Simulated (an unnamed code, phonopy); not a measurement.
# Calculated records

```json
{"subject": "Grüneisen parameters and expansion of TaC (Fm-3m)", "lattice_ang": [[-0.0, 2.2198, 2.2198], [2.2198, 0.0, 2.2198], [2.2198, 2.2198, 0.0]], "atoms": [["Ta", 1.0, 0.0, 0.0], ["C", 0.5, 0.5, 0.5]], "method": "DFT PBEsol, scalar-relativistic, plane waves, PAW", "program": "unnamed code and phonopy 4.10.0", "settings_of_one_run": "cutoff 420 eV, 16×16×16 k-mesh, Methfessel-Paxton occupations, smearing width 0.15 eV, 4×4×4 q-mesh", "cost": "14 runs, 24 min in all on 4 threads of Arm Neoverse V1, shared host (the runs of this entry)", "notes": "The database entry behind the starting cell differs from later determinations by our own check (0.1 to 0.3 % short, probably kX units). The fit leaves out the electrons’ free energy, which adds to C_P and to the expansion of a metal at high temperature.", "results": {"volume_expansion_coefficient_at_300_k": "16.02 1e-6/K", "isothermal_bulk_modulus_at_300_k": "331.9 GPa", "c_p_at_300_k": "18.48 J/mol-atom/K", "grueneisen_parameter_at_300_k": "1.929", "mean_mode_grueneisen_parameter_at_300_k": "1.89"}}
```

[Logs are printed without paths, hosts, clocks, repeated set-up lines and the standing remarks that a program may print on its own settings, such as how far it seeks lower states.]

[Hosts, paths, dates, database ids (printed as entryN), source tags and the programs' standing remarks are cut or masked in the printed files.]

[A step with changed settings may run another functional than the one named; its input shows which.]
